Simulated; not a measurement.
# Li_Al in Al2O3 (R-3c), charge 0, part 2 of 2

Aim: the structure, spin and electronic states of Li_Al in Al2O3 (R-3c) with charge 0. The model is a cell of 80 host atoms with 1 Al taken out and 1 Li put in.

Plane-wave PAW DFT, PBEsol; relaxation and single points of a defect supercell.

So far: The structure; Relaxing the atoms, PBEsol.

## 3. Single point

Level of this step: plane-wave PAW DFT, PBEsol; single point of a neutral defect supercell on the structure relaxed with PBEsol; PAW set soft_1.

Defect states can disperse in a cell of this size, so the energy is taken again at a 2×2×2 shifted mesh, on the relaxed structure. This run also reports how far each state near the gap is spread.

The sampling is now a 2×2×2 shifted mesh.

File q0.point/input.yaml:

```yaml
crystal:
  checkpoint: "../q0.relax_smeared.run"
  host: checkpoint
basis:
  ecutwfc: 420
  xc_grid: 2
hamiltonian:
  xc: pbesol
  pseudopotentials: { kind: paw, paw: { folder: soft_1 }, xc_functional: pbe }
kpoints:
  mp_grid: { grid: [2, 2, 2], shift: [0.5, 0.5, 0.5] }
scf:
  occupations: { method: fermi_dirac, width: 0.01 }
  max_iter: 60
output:
  forces: true
  eigenvalues: true
  charged_corrections:
    epsilon: [3.29, 3.29, 3.26]
    static_epsilon: [9.66, 9.66, 11.75]
    defect_position: [0.426023, 0.426023, 0.426023]
  eigenstates: { localisation: true }
  populations: true
  band_densities: [{ bands: [v1, v1] }, { bands: [c1, c1] }]
  write_density: true
  write_potential: true
  volumetric_format: npy
  elf: true
checkpoint:
  read: "../q0.relax_smeared.run"
  write: "../q0.point.run"
  compress: false
  write_wavefunctions: false
  write_every: 100000
```

The run is started by

```console
dft run input.yaml --threads 4 --pin off --max-ram 7536MiB --backend cpu --events-out ev --progress --plain --runs-dir out
```

Numbers of over 12 decimals in the logs are rounded to 6 here.

Log:

```text
[...]
crystal.checkpoint: the structure is that of <dir>, a `relax` run, at its step 5: its result, under pbesol at a charge of 0 e; 80 atoms read, 0 with a starting moment; crystal.structure_sha256 for this input is
[...]
Crystal: 80 atoms, lattice volume = 684.717 Å³
Basis set: ecut = 420 eV, 13355 PW (Γ), exchange–correlation on 144×144×144 points (8 copies of the dense FFT grid, shifted against one another)
Bands: 272, of which v1, the nominal top of the filled ones, is band 192 counted from 1 (191 counted from 0)
Symmetry: 1 space group operations
[...]
k-points: 4 of 8 (time reversal used)
[...]
Stability of the state it starts from, as read at its close in the unpolarized treatment: not read negative (Ritz values of 1 − χ₀K, real part plus size of imaginary part, from 1.1 to 1.2, by its mixing steps under no symmetry)
[...]
iter 1 solved again at ethr=3.40e-6 eV; its pass at ethr=3.10e-3 eV (dr2=1.31e-2 eV) is discarded
[...]
SCF iter  10: F=-43502.278622 eV  HF=-43502.278622 eV  |F-HF|=3.17e-8  |Δ(HF+E_count)|=   2.11e-8  Δρ=1.44e-6  dr2=3.69e-8  ethr=2.60e-11  ⟨swp⟩=15.5  Hψ=6744  notcnv=0
SCF 1 converged in 10 iterations: F = -43502.278622 eV  dr2 = 3.69e-8
[...]
SCF converged after 10 iterations
Free energy (F): -43502.278622 eV
[...]
Internal energy: -43502.268167 eV  (E = F + TS)
E sigma→0 (E₀):  -43502.273395 eV
Entropy (-TS):   -0.010456 eV (-0.131 meV/atom)
Fermi energy:    7.379529 eV
[...]
--- Forces (eV/Å), atoms counted from 1 ---
  atom   1  Al    -0.00504579     0.00039799     0.01873036
  atom   2  Li     0.00249284     0.00271404     0.00579075
  [... 15 atoms left out ...]
  atom  18  O      0.02284027     0.00483573     0.00929541
  [... 1 atom left out ...]
  atom  20  O     -0.02171573     0.03470473     0.02766213
  [... 4 atoms left out ...]
  atom  25  O     -0.01612621    -0.02338527     0.00294507
  atom  26  O      0.02413727     0.00355705     0.02226780
  [... 20 atoms left out ...]
  atom  47  O     -0.01756923     0.01714597    -0.00141784
  [... 1 atom left out ...]
  atom  49  O     -0.01052927    -0.02408157     0.01935096
  [... 3 atoms left out ...]
  atom  53  Al    -0.02153923     0.04035471     0.03325961
  [... 9 atoms left out ...]
  atom  63  Al    -0.02596890    -0.04332713     0.02892108
  [... 17 atoms left out ...]
  max |Σ_I F_I| component: 1.16e-5 eV/Å
--- Band table (eV) ---
[...]
[... further k-points left out ...]
--- Löwdin populations: 80 sites ---
  site symbol       q [e]
     0     Al      1.7764
     1     Li      2.1664
  [... 15 atoms left out ...]
    17      O      6.7528
  [... 1 atom left out ...]
    19      O      6.7674
  [... 4 atoms left out ...]
    24      O      6.7530
    25      O      6.7688
  [... 20 atoms left out ...]
    46      O      6.7528
  [... 1 atom left out ...]
    48      O      6.7677
  [... 3 atoms left out ...]
    52     Al      1.7623
  [... 9 atoms left out ...]
    62     Al      1.7623
  [... 17 atoms left out ...]
  spilling = 0.007860 (of n_electrons = 384.000000)
--- Band densities, each state counted as filled ---
  window                                       electrons  max residual (eV)  cut levels
  bands: [v1, v1]                               2.000000             3.0e-9           0
  bands: [c1, c1]                               2.000000             2.5e-8           0
```

Wall time 79 s (4 threads of Arm Neoverse V1, shared host); peak memory 3.6 GiB; 4.9 min of CPU time.

Under PBEsol at a 2×2×2 shifted mesh the largest force component on this structure is 0.08 eV/Å.

States next to the filling edge at the first k-point, on the run's own zero (eigenstates.tsv). The participation number counts the atoms that a state is spread over, of 80; bands count from 0.

```tsv
spin	band	energy (eV)	occupation	participation	largest share on	share
both	186	7.092	2.00	44.1	O26	0.04
both	187	7.118	2.00	42.0	O9	0.04
both	188	7.242	2.00	15.0	O47	0.13
both	189	7.265	2.00	18.4	O25	0.12
both	190	7.295	2.00	32.7	O18	0.06
both	191	7.377	1.15	24.0	O26	0.09
both	192	7.414	0.06	21.3	O20	0.08
both	193	13.758	0.00	78.4	O55	0.01
both	194	15.222	0.00	78.0	O27	0.02
both	195	16.242	0.00	66.0	Al12	0.02
both	196	16.417	0.00	58.6	O29	0.03
```

Löwdin populations of the atoms near the centre, and their excess over far atoms of the same element, which can also hold differences between inequivalent host sites (the log counts sites from 0):

```tsv
atom	distance from the centre (Å)	electrons	excess
Li2	0.09	2.166	-
O49	1.98	6.768	0.003
O26	1.98	6.769	0.004
O20	1.99	6.767	0.002
O47	2.07	6.753	-0.012
O18	2.07	6.753	-0.012
O25	2.08	6.753	-0.012
Al1	2.57	1.776	0.031
```

Valence density in the ac plane at fractional y = 0.426, through the centre, with atoms of Li and O and Al within 0.45 Å of it. It is the smooth field of the valence electrons, not physical close to the nuclei.

Ten steps, logarithmic in the rise over the least value, from '_' (0.0 e/Å³) to '@' (6.8 e/Å³), each cell a mean:
```
::........--------::..____..::::......::--==--::::..__....
::::::....--==++==--::______..::::....::--++++==--..____..
..::::....::--==++==--::..__..::::::....--==++==--::..____
::..........::--==----::::::::::........::--====----::::::
--::......::::::::::::--======--..........::::--::----====
**==::....--====--::::--++**##++--......::----::::::==++##
%%##++::::--++****==::::==##%%%%**--..::==++**++--::--++%%
%%%%**==::--**%%%%##==::--++##%%##++::::==**%%##++--::==**
++**++==::::==##%%%%++--..::==****++--::--++%%%%##++::..--
::------::..::==****++--..__..::----::....--++####++--....
____............::----::..______............--==++++--::__
..____....::::......::--..__________..::::::::::----::::..
::......::------::..--##%%++..______..::--==--::::..__....
::::::..::--======::..##@@@@==........::==++++==--..____..
..::::....::==++==--::::**%%++..........--==++==--::..____
::..........::====--::....::::______....::--====----::::::
--::........::::::::::::----::..______....::::--::----====
**==::....::------::::--==++**==::..__..::----::::::==++**
%%##++::..--++**++==::::==**%%##++--..::==++**++--::--++##
%%%%**==::--++##%%##==::--++##%%##++::::==**%%##++--::==**
++**++==::::==##%%%%**--::::++****++--::--++%%@@##++::..--
::------::..::==**##**==::..::--====--..::--++####++--....
____..........::--++++==::..____..::::......--==++++--::__
..______..::::::::::----::....______..::::::::::----::::..
```
Columns run along a (10.3 Å), rows up along c (10.3 Å). Atoms in or near the plane, at fractional coordinates: Li at (0.43, 0.43), O at (0.03, 0.22), O at (0.28, 0.13), Al at (0.42, 0.93), O at (0.03, 0.72), O at (0.27, 0.64), Al at (0.93, 0.43), O at (0.53, 0.21), O at (0.78, 0.13), Al at (0.92, 0.93), O at (0.53, 0.72), O at (0.78, 0.63).

ELF in the ac plane at fractional y = 0.426, through the centre, with atoms of Li and O and Al within 0.45 Å of it. It is the smooth field of the valence electrons, not physical close to the nuclei.

Values, 13 rows by 16 columns, each cell a mean:
```
0.27 0.17 0.15 0.54 0.45 0.18 0.04 0.06 0.25 0.16 0.15 0.55 0.46 0.18 0.04 0.06
0.11 0.17 0.10 0.38 0.70 0.40 0.10 0.07 0.12 0.18 0.11 0.41 0.73 0.41 0.11 0.07
0.43 0.09 0.09 0.25 0.27 0.18 0.31 0.66 0.43 0.09 0.06 0.17 0.27 0.20 0.30 0.66
0.77 0.47 0.20 0.71 0.78 0.40 0.36 0.77 0.76 0.48 0.15 0.63 0.74 0.39 0.35 0.77
0.76 0.75 0.25 0.57 0.78 0.77 0.29 0.40 0.76 0.75 0.25 0.54 0.77 0.76 0.32 0.39
0.14 0.25 0.13 0.12 0.45 0.66 0.42 0.05 0.15 0.25 0.13 0.12 0.47 0.77 0.60 0.09
0.17 0.07 0.16 0.34 0.16 0.05 0.28 0.11 0.08 0.06 0.15 0.36 0.22 0.19 0.20 0.10
0.21 0.21 0.14 0.60 0.65 0.21 0.41 0.65 0.06 0.14 0.13 0.57 0.68 0.35 0.06 0.03
0.16 0.09 0.07 0.22 0.56 0.33 0.11 0.16 0.05 0.05 0.07 0.20 0.54 0.34 0.19 0.34
0.68 0.23 0.10 0.40 0.41 0.16 0.40 0.74 0.63 0.19 0.10 0.41 0.42 0.16 0.39 0.76
0.79 0.68 0.20 0.68 0.81 0.65 0.26 0.70 0.80 0.69 0.21 0.68 0.80 0.66 0.25 0.67
0.47 0.58 0.22 0.31 0.72 0.79 0.48 0.17 0.55 0.64 0.24 0.31 0.72 0.79 0.50 0.13
0.07 0.06 0.10 0.15 0.20 0.51 0.49 0.11 0.07 0.08 0.10 0.14 0.20 0.51 0.50 0.11
```
Columns run along a (10.3 Å), rows up along c (10.3 Å). Atoms in or near the plane, at fractional coordinates: Li at (0.43, 0.43), O at (0.03, 0.22), O at (0.28, 0.13), Al at (0.42, 0.93), O at (0.03, 0.72), O at (0.27, 0.64), Al at (0.93, 0.43), O at (0.53, 0.21), O at (0.78, 0.13), Al at (0.92, 0.93), O at (0.53, 0.72), O at (0.78, 0.63).

Electrostatic potential energy in the ac plane at fractional y = 0.426, through the centre, with atoms of Li and O and Al within 0.45 Å of it. With pseudopotentials it is smooth inside the atoms' cores, unlike the true potential.

Ten even steps from '_' (-24 eV) to '@' (14 eV), each cell a mean:
```
%%@@@@@@@@@@@@@@%%**++%%##++**%%@@@@@@@@@@@@%%##==**%%**++
++%%@@@@@@@@%%%%%%##++%%@@%%++##@@@@@@@@@@%%%%%%++**@@@@**
==##@@@@@@%%%%##%%%%**++##%%++++%%@@@@@@%%####%%##++**%%##
==##%%@@@@%%##****##%%##++++==++%%@@@@%%##****##%%%%**++==
##%%%%@@@@%%##++==++##%%%%######%%@@@@@@%%**==++**%%%%####
++%%@@@@@@@@%%**++++**%%%%==--##%%@@@@@@%%##++==++##%%**--
__--%%@@@@@@##==++**##%%%%--____++%%@@@@@@##******##%%##..
____++%%@@@@**____--%%@@@@%%::__::##%%@@@@==__..**%%@@@@++
##++##%%%%@@%%==____**@@@@@@@@****##%%%%@@##..__..%%@@@@@@
@@@@@@%%%%%%@@%%**==##@@@@@@@@@@@@%%%%%%%%@@**--::##@@@@@@
@@@@@@@@@@%%@@@@@@@@@@@@@@@@@@@@@@@@@@%%@@@@%%##**##%%@@@@
@@@@@@@@@@@@@@@@@@@@##**##@@@@@@@@@@@@@@@@@@%%##++==++**%%
%%@@@@@@@@@@@@@@@@@@**::..==%%@@@@@@@@@@@@@@%%##==**%%**++
++%%@@@@@@@@%%%%@@@@##--____++@@@@@@@@@@@@%%%%%%**++@@@@##
==##@@@@@@%%%%##%%%%@@##==::==%%@@@@@@@@%%####%%##++**%%##
==**%%@@@@%%##****##%%@@%%####%%@@@@@@@@%%****##%%%%**++==
##%%%%@@@@%%##++==++##%%@@@@@@@@@@@@@@@@%%**++++**%%%%####
++%%@@@@@@@@%%##++++**%%%%##**%%@@@@@@@@@@##++++++##%%##--
__--%%@@@@@@%%******##%%%%==__::##@@@@@@@@##****####%%##..
..__++%%@@@@##..__==%%%%@@##..__::##%%@@@@==__..**%%@@@@++
##**##%%%%@@%%==____++@@@@@@%%====##%%%%@@##..__..%%@@@@@@
@@@@@@%%%%%%@@%%==..==%%@@@@@@@@@@%%%%%%%%@@**::::##@@@@@@
@@@@@@@@@@%%@@@@%%##**##%%@@@@@@@@@@@@@@@@@@%%##**##%%@@@@
@@@@@@@@@@@@@@@@%%**==++++##@@@@@@@@@@@@@@@@%%##++==++**%%
```
Columns run along a (10.3 Å; values clipped at the 3rd and 97th percentile), rows up along c (10.3 Å). Atoms in or near the plane, at fractional coordinates: Li at (0.43, 0.43), O at (0.03, 0.22), O at (0.28, 0.13), Al at (0.42, 0.93), O at (0.03, 0.72), O at (0.27, 0.64), Al at (0.93, 0.43), O at (0.53, 0.21), O at (0.78, 0.13), Al at (0.92, 0.93), O at (0.53, 0.72), O at (0.78, 0.63).

## 4. Summary of results

```yaml
charge: 0
total_moment: none, the run has no spin polarisation
energy_over_the_lowest_state_of_this_charge_uncorrected: 0.07 eV
energy_gained_in_the_first_finished_relaxation_of_this_state_as_set_up: 2.49 eV, from the randomly displaced start
largest_displacement_from_the_ideal_sites: 0.12 Å
neighbours_of_li2: O 1.94, O 1.94, O 1.94, O 2.14, O 2.14, O 2.14 Å
move_of_li2_off_its_site: 0.09 Å
states_at_the_filling_edge: filled in part
```

At charge 0 the cell relaxes by 2.49 eV from its start (a figure that depends in part on that start) in its first finished relaxation; after the last one (PBEsol) atoms stand up to 0.12 Å from the ideal sites. place-levels (PBEsol) holds charge 0 at 2 μB (lowest) and 0 μB (0.07 eV over the lowest), and puts (+1/0) at 0.00 eV (with band filling) and (0/−1) at 0.38 eV above the valence top, with a gap of 6.04 eV. Another run of this charge, with another spin or start, lies 0.07 eV lower under PBEsol at a 2×2×2 shifted mesh, a margin that sampling or further relaxation can turn. The energy fell by 2.486 eV from the randomly displaced start; against the sites as typed, O20 ends farthest off, by 0.12 Å, once the mean shift is taken out. Under PBEsol at a 2×2×2 shifted mesh, some levels at the filling edge are filled in part, under a smearing of 0.01 eV. Fixed occupations did not converge here, and a width of 0.01 eV did. Limits: PBEsol makes the gap too small and tends to spread out bound carriers.

[Logs are printed without paths, hosts, clocks, repeated set-up lines and the standing remarks that a program may print on its own settings, such as how far it seeks lower states.]

[Hosts, paths, dates, database ids (printed as entryN), source tags and the programs' standing remarks are cut or masked in the printed files.]

[A defect's name tells the site on which it was built; relaxed atoms can leave that site.]

[For some hosts the program warned that the k-mesh of the response run may be too coarse for force constants and the static dielectric constant; such warnings are not shown here.]
